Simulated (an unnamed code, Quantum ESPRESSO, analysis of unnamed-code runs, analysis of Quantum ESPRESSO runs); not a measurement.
# Mn on the Ga site in GaP: charge-transition level, PBE (Quantum ESPRESSO)

How near does this set-up come to the measured charge-transition level? Subject: Mn on the Ga site in GaP. Set-up: PBE, SSSP 1.3 efficiency PBE, 32-site cell, PBE lattice, k: the single point 1/4 1/4 1/4 then 2x2x2 shifted, start relaxed with the unnamed code. The model is a cell of 32 host atoms with 1 Ga taken out and 1 Mn put in. The level is the Fermi energy at which two charge states have equal formation energy, after a correction for the images of the charge. Other potentials or another program check that the number doesn't hang on one set of files.

What was measured. (0/-1) level above the valence-band top: 0.4 eV, by temperature-dependent Hall effect (quoted in “Electronic structure of transition-atom impurities in GaP”, 1985, V. A. Singh and Alex Zunger, quoting earlier work (1976)). The runs below try to reproduce this.

Program: Quantum ESPRESSO 7.5. Level of theory: Quantum ESPRESSO plane-wave DFT, PBE, SSSP 1.3 efficiency PBE potentials; relaxation of all atoms of a defect supercell. Results are calculated unless marked as measured.

Report form: the programs' logs are mostly left out.

**1. The starting structure**

The cell holds 32 atoms: 15 Ga, 1 Mn and 16 P. Cell: a = 9.531 Å, b = 9.531 Å, c = 9.531 Å, α = 109.5°, β = 109.5°, γ = 109.5°. It derives from GaP (space group F-43m). Nearest the centre at fractional (0.250, 0.500, 0.250): Mn7 at 0.00 Å, P28 at 2.34 Å, P22 at 2.35 Å, P19 at 2.35 Å, P23 at 2.35 Å, Ga12 at 3.85 Å, Ga9 at 3.85 Å, Ga10 at 3.85 Å.

The host's primitive cell comes from a first run (Quantum ESPRESSO plane-wave DFT, PBE, SSSP 1.3 efficiency PBE potentials; relaxation of cell and atoms of a defect-free cell): vectors of 3.891, 3.891 and 3.891 Å. That is 20.83 Å³ an atom, 2.9 % over the diffraction cell's volume. The supercell is built on it.

The start below was first relaxed with the unnamed code (plane-wave PAW DFT, PBE; 37 s).

**2. Relaxation, charge 0**

Every later number rests on the structure around the defect, so the atoms are relaxed at the host's lattice first.

pw.in

```
&CONTROL
  calculation = 'relax'
  prefix = 'pwscf'
  outdir = './tmp'
  pseudo_dir = './pseudo'
  tprnfor = .true.
  disk_io = 'low'
  nstep = 70
  forc_conv_thr = 0.00078
  etot_conv_thr = 0.0001
/
&SYSTEM
  ibrav = 0
  nat = 32
  ntyp = 3
  ecutwfc = 70
  ecutrho = 780
  nbnd = 151
  occupations = 'smearing'
  smearing = 'fd'
  degauss = 0.00073499
  nspin = 2
  starting_magnetization(1) = 0.0385
  starting_magnetization(2) = 0.0333
  starting_magnetization(3) = 0.1
  tot_magnetization = 4
  nosym = .true.
/
&ELECTRONS
  conv_thr = 3d-08
  electron_maxstep = 100
  mixing_beta = 0.3
/
&IONS
  ion_dynamics = 'bfgs'
/
ATOMIC_SPECIES
Ga    69.7230 Ga.pbe-dn-kjpaw_psl.1.0.0.UPF
Mn    54.9380 mn_pbe_v1.5.uspp.F.UPF
P     30.9738 P.pbe-n-rrkjus_psl.1.0.0.UPF
CELL_PARAMETERS angstrom
  -5.5029146195    5.5029146195   -5.5029146195
   5.5029146195    5.5029146195    5.5029146195
   5.5029146195   -5.5029146195   -5.5029146195
ATOMIC_POSITIONS crystal
Ga     0.0007540609    0.0042750286    0.0035859712
Ga     0.0007968087    0.2535867708    0.7539315272
Ga    -0.0002372195    0.4967962168    0.4951587347
Ga    -0.0002524230    0.7452755951    0.2466140673
Ga     0.2495055643   -0.0005076104    0.7494236220
Ga     0.2494926997    0.2455282012    0.5023067249
Mn     0.2494382101    0.4997286375    0.2495105830
Ga     0.2493923808    0.7523137640   -0.0048328627
[... 20 atom lines left out ...]
P      0.7470330820   -0.0017160231   -0.0020590262
P      0.7471490080    0.2479493984    0.7482408984
P      0.7516986440    0.5006542370    0.5002400302
P      0.7514830540    0.7500932343    0.2502917327
K_POINTS crystal
1
0.25 0.25 0.25 1.0
```

The run is started by

```
> OMP_NUM_THREADS=1 mpirun -n 8 pw.x -in pw.in > pw.out
```

Hardly anything moved in the relaxation; the energy changed by under 0.2 meV an atom.

Neighbours of Mn7 at the end:

```tsv
atom	distance (Å)
P28	2.350
P19	2.351
P22	2.351
P23	2.351
Ga9	3.853
Ga4	3.854
Ga12	3.855
Ga11	3.855
Ga3	3.855
Ga1	3.856
Ga10	3.856
Ga2	3.856
```

Numbers from this step:

* total moment: 4.000 μB
* integral of the absolute spin density: 4.486 μB

**3. Single point, charge 0**

The relaxed structure is kept, and the final numbers are taken at the final level and k-points.

This step: Quantum ESPRESSO plane-wave DFT, PBE, SSSP 1.3 efficiency PBE potentials; single point of a defect supercell.

pw.in

```
&CONTROL
  calculation = 'scf'
  prefix = 'pwscf'
  outdir = './tmp'
  pseudo_dir = './pseudo'
  tprnfor = .true.
  disk_io = 'low'
/
&SYSTEM
  ibrav = 0
  nat = 32
  ntyp = 3
  ecutwfc = 70
  ecutrho = 780
  nbnd = 151
  occupations = 'smearing'
  smearing = 'fd'
  degauss = 0.00073499
  nspin = 2
  starting_magnetization(1) = 0.0385
  starting_magnetization(2) = 0.0333
  starting_magnetization(3) = 0.1
  tot_magnetization = 4
  nosym = .true.
/
&ELECTRONS
  conv_thr = 3d-08
  electron_maxstep = 100
  mixing_beta = 0.3
/
ATOMIC_SPECIES
Ga    69.7230 Ga.pbe-dn-kjpaw_psl.1.0.0.UPF
Mn    54.9380 mn_pbe_v1.5.uspp.F.UPF
P     30.9738 P.pbe-n-rrkjus_psl.1.0.0.UPF
CELL_PARAMETERS angstrom
  -5.5029146195    5.5029146195   -5.5029146195
   5.5029146195    5.5029146195    5.5029146195
   5.5029146195   -5.5029146195   -5.5029146195
ATOMIC_POSITIONS crystal
Ga     0.0008000214    0.0042698905    0.0036407015
Ga     0.0008164311    0.2535983856    0.7539555483
Ga    -0.0002174041    0.4968268158    0.4951833946
Ga    -0.0002150302    0.7452858590    0.2466475360
[... 2 atom lines left out ...]
Mn     0.2494182576    0.4996878949    0.2494654572
[... 1 atom line left out ...]
Ga     0.4989066963   -0.0052430512    0.4960884104
Ga     0.4979845030    0.2527602529    0.2521813705
Ga     0.4977655386    0.5021313624    0.0024947726
Ga     0.4989156628    0.7461888858    0.7447699844
[... 6 atom lines left out ...]
P     -0.0027764637    0.4910246807    0.2409805404
[... 2 atom lines left out ...]
P      0.2495051105    0.2560434740    0.2579416887
P      0.2493305674    0.5078691490    0.0055990004
[... 4 atom lines left out ...]
P      0.5016070441    0.7430971888    0.4931546543
[... 3 atom lines left out ...]
P      0.7515525098    0.7501550543    0.2503784070
K_POINTS automatic
2 2 2 1 1 1
```

pp_potential.in

```
&INPUTPP
  prefix = 'pwscf'
  outdir = './tmp'
  filplot = 'potential.dat'
  plot_num = 11
/
&PLOT
  nfile = 1
  filepp(1) = 'potential.dat'
  iflag = 3
  output_format = 6
  fileout = 'potential.cube'
/
```

The run is started by

```
> OMP_NUM_THREADS=1 mpirun -n 8 pw.x -nk 2 -in pw.in > pw.out
> OMP_NUM_THREADS=1 mpirun -n 8 pp.x -in pp_potential.in > pp_potential.out
```

Numbers from this step:

| Item | Value |
| --- | --- |
| total moment | 4.000 μB |
| integral of the absolute spin density | 4.452 μB |

**4. Relaxation, charge −1**

pw.in

```
&CONTROL
  calculation = 'relax'
  prefix = 'pwscf'
  outdir = './tmp'
  pseudo_dir = './pseudo'
  tprnfor = .true.
  disk_io = 'low'
  nstep = 70
  forc_conv_thr = 0.00078
  etot_conv_thr = 0.0001
/
&SYSTEM
  ibrav = 0
  nat = 32
  ntyp = 3
  ecutwfc = 70
  ecutrho = 780
  nbnd = 152
  occupations = 'smearing'
  smearing = 'fd'
  degauss = 0.00073499
  nspin = 2
  starting_magnetization(1) = 0.0385
  starting_magnetization(2) = 0.0333
  starting_magnetization(3) = 0.1
  tot_magnetization = 5
  tot_charge = -1
  nosym = .true.
/
&ELECTRONS
  conv_thr = 3d-08
  electron_maxstep = 100
  mixing_beta = 0.3
/
&IONS
  ion_dynamics = 'bfgs'
/
ATOMIC_SPECIES
Ga    69.7230 Ga.pbe-dn-kjpaw_psl.1.0.0.UPF
Mn    54.9380 mn_pbe_v1.5.uspp.F.UPF
P     30.9738 P.pbe-n-rrkjus_psl.1.0.0.UPF
CELL_PARAMETERS angstrom
  -5.5029146195    5.5029146195   -5.5029146195
   5.5029146195    5.5029146195    5.5029146195
   5.5029146195   -5.5029146195   -5.5029146195
ATOMIC_POSITIONS crystal
Ga     0.0021531253    0.0002551700    0.0022892849
Ga     0.0021812622    0.2522959545    0.7501748335
[... 1 atom line left out ...]
Ga    -0.0028589432    0.7464686163    0.2492781339
[... 1 atom line left out ...]
Ga     0.2495603135    0.2474991334    0.4965961858
Mn     0.2494810922    0.4996102165    0.2495309953
[... 1 atom line left out ...]
Ga     0.5014246764   -0.0013660935    0.5014786205
Ga     0.4964167788    0.2472279100    0.2494032890
Ga     0.4963493729    0.4994965052   -0.0026868806
Ga     0.5013785679    0.7514146320    0.7484954728
[... 3 atom lines left out ...]
Ga     0.7487451964    0.7517316380    0.5015759673
[... 2 atom lines left out ...]
P     -0.0010547654    0.4994850100    0.2494107618
[... 2 atom lines left out ...]
P      0.2493831710    0.2489917849    0.2493798631
P      0.2492863786    0.4994896224   -0.0011210282
[... 4 atom lines left out ...]
P      0.5000081831    0.7500281917    0.4999480757
[... 3 atom lines left out ...]
P      0.7479572873    0.7496566710    0.2493985444
K_POINTS crystal
1
0.25 0.25 0.25 1.0
```

The run is started by

```
> OMP_NUM_THREADS=1 mpirun -n 8 pw.x -in pw.in > pw.out
```

Hardly anything moved in the relaxation; the energy changed by under 0.2 meV an atom.

Neighbours of Mn7 at the end:

```tsv
atom	distance (Å)
P28	2.387
P19	2.387
P22	2.388
P23	2.388
Ga12	3.883
Ga9	3.884
Ga11	3.884
Ga6	3.885
Ga4	3.885
Ga16	3.886
Ga8	3.886
Ga10	3.886
Ga3	3.886
Ga14	3.886
Ga1	3.886
Ga2	3.886
```

Read from the output:

- total moment: 5.000 μB
- integral of the absolute spin density: 5.109 μB

**5. Single point, charge −1**

This step: Quantum ESPRESSO plane-wave DFT, PBE, SSSP 1.3 efficiency PBE potentials; single point of a defect supercell.

Changes to pw.in since step 4:

```diff
@@ -1,3 +1,3 @@
 &CONTROL
-  calculation = 'relax'
+  calculation = 'scf'
   prefix = 'pwscf'
@@ -7,5 +7,2 @@
   disk_io = 'low'
-  nstep = 70
-  forc_conv_thr = 0.00078
-  etot_conv_thr = 0.0001
 /
@@ -33,5 +30,2 @@
   mixing_beta = 0.3
-/
-&IONS
-  ion_dynamics = 'bfgs'
 /
@@ -69,4 +63,3 @@
 P      0.7479572873    0.7496566710    0.2493985444
-K_POINTS crystal
-1
-0.25 0.25 0.25 1.0
+K_POINTS automatic
+2 2 2 1 1 1
```

pp_potential.in is that of step 3.

The run is started by

```
> OMP_NUM_THREADS=1 mpirun -n 8 pw.x -nk 2 -in pw.in > pw.out
> OMP_NUM_THREADS=1 mpirun -n 8 pp.x -in pp_potential.in > pp_potential.out
```

Numbers from this step:

- total moment: 5.000 μB
- integral of the absolute spin density: 5.104 μB

**6. Charge-transition levels**

Analysis of the runs above: levels from Quantum ESPRESSO plane-wave DFT, PBE, SSSP 1.3 efficiency PBE potentials energies with an image-charge correction aligned at atomic sites (own code after Kumagai and Oba).

It gives:

```yaml
gap: 1.587 eV
```

**7. Outcome**

| Quantity | Value |
| --- | --- |
| static dielectric constant used | 13.2 |
| band gap of the host | 1.59 eV |
| (0/-1) level above the valence-band top | 0.31 eV |

In words: (0/-1) level above the valence-band top: computed 0.31 eV, measured 0.4 eV; 0.09 eV below the measurement. The level is counted in a gap of 1.59 eV, and the correction is screened by a dielectric constant of 13.2 from a linear-response run on the host (PBEsol). Levels hang on the band edges, which semilocal functionals place too close together. The total moment is locked at the high-spin value, which doesn't force the spin onto the d shell; spin-orbit coupling, which lowers the gap of these hosts' heavier members, is left out. Limits: the total moment of each charge state is locked at an assumed value.

[Logs are printed without paths, hosts, clocks, repeated set-up lines and the standing remarks that a program may print on its own settings, such as how far it seeks lower states.]

[Hosts, paths, dates, database ids (printed as entryN), source tags and the programs' standing remarks are cut or masked in the printed files.]

[For some hosts the program warned that the k-mesh of the response run may be too coarse for force constants and the static dielectric constant; such warnings are not shown here.]
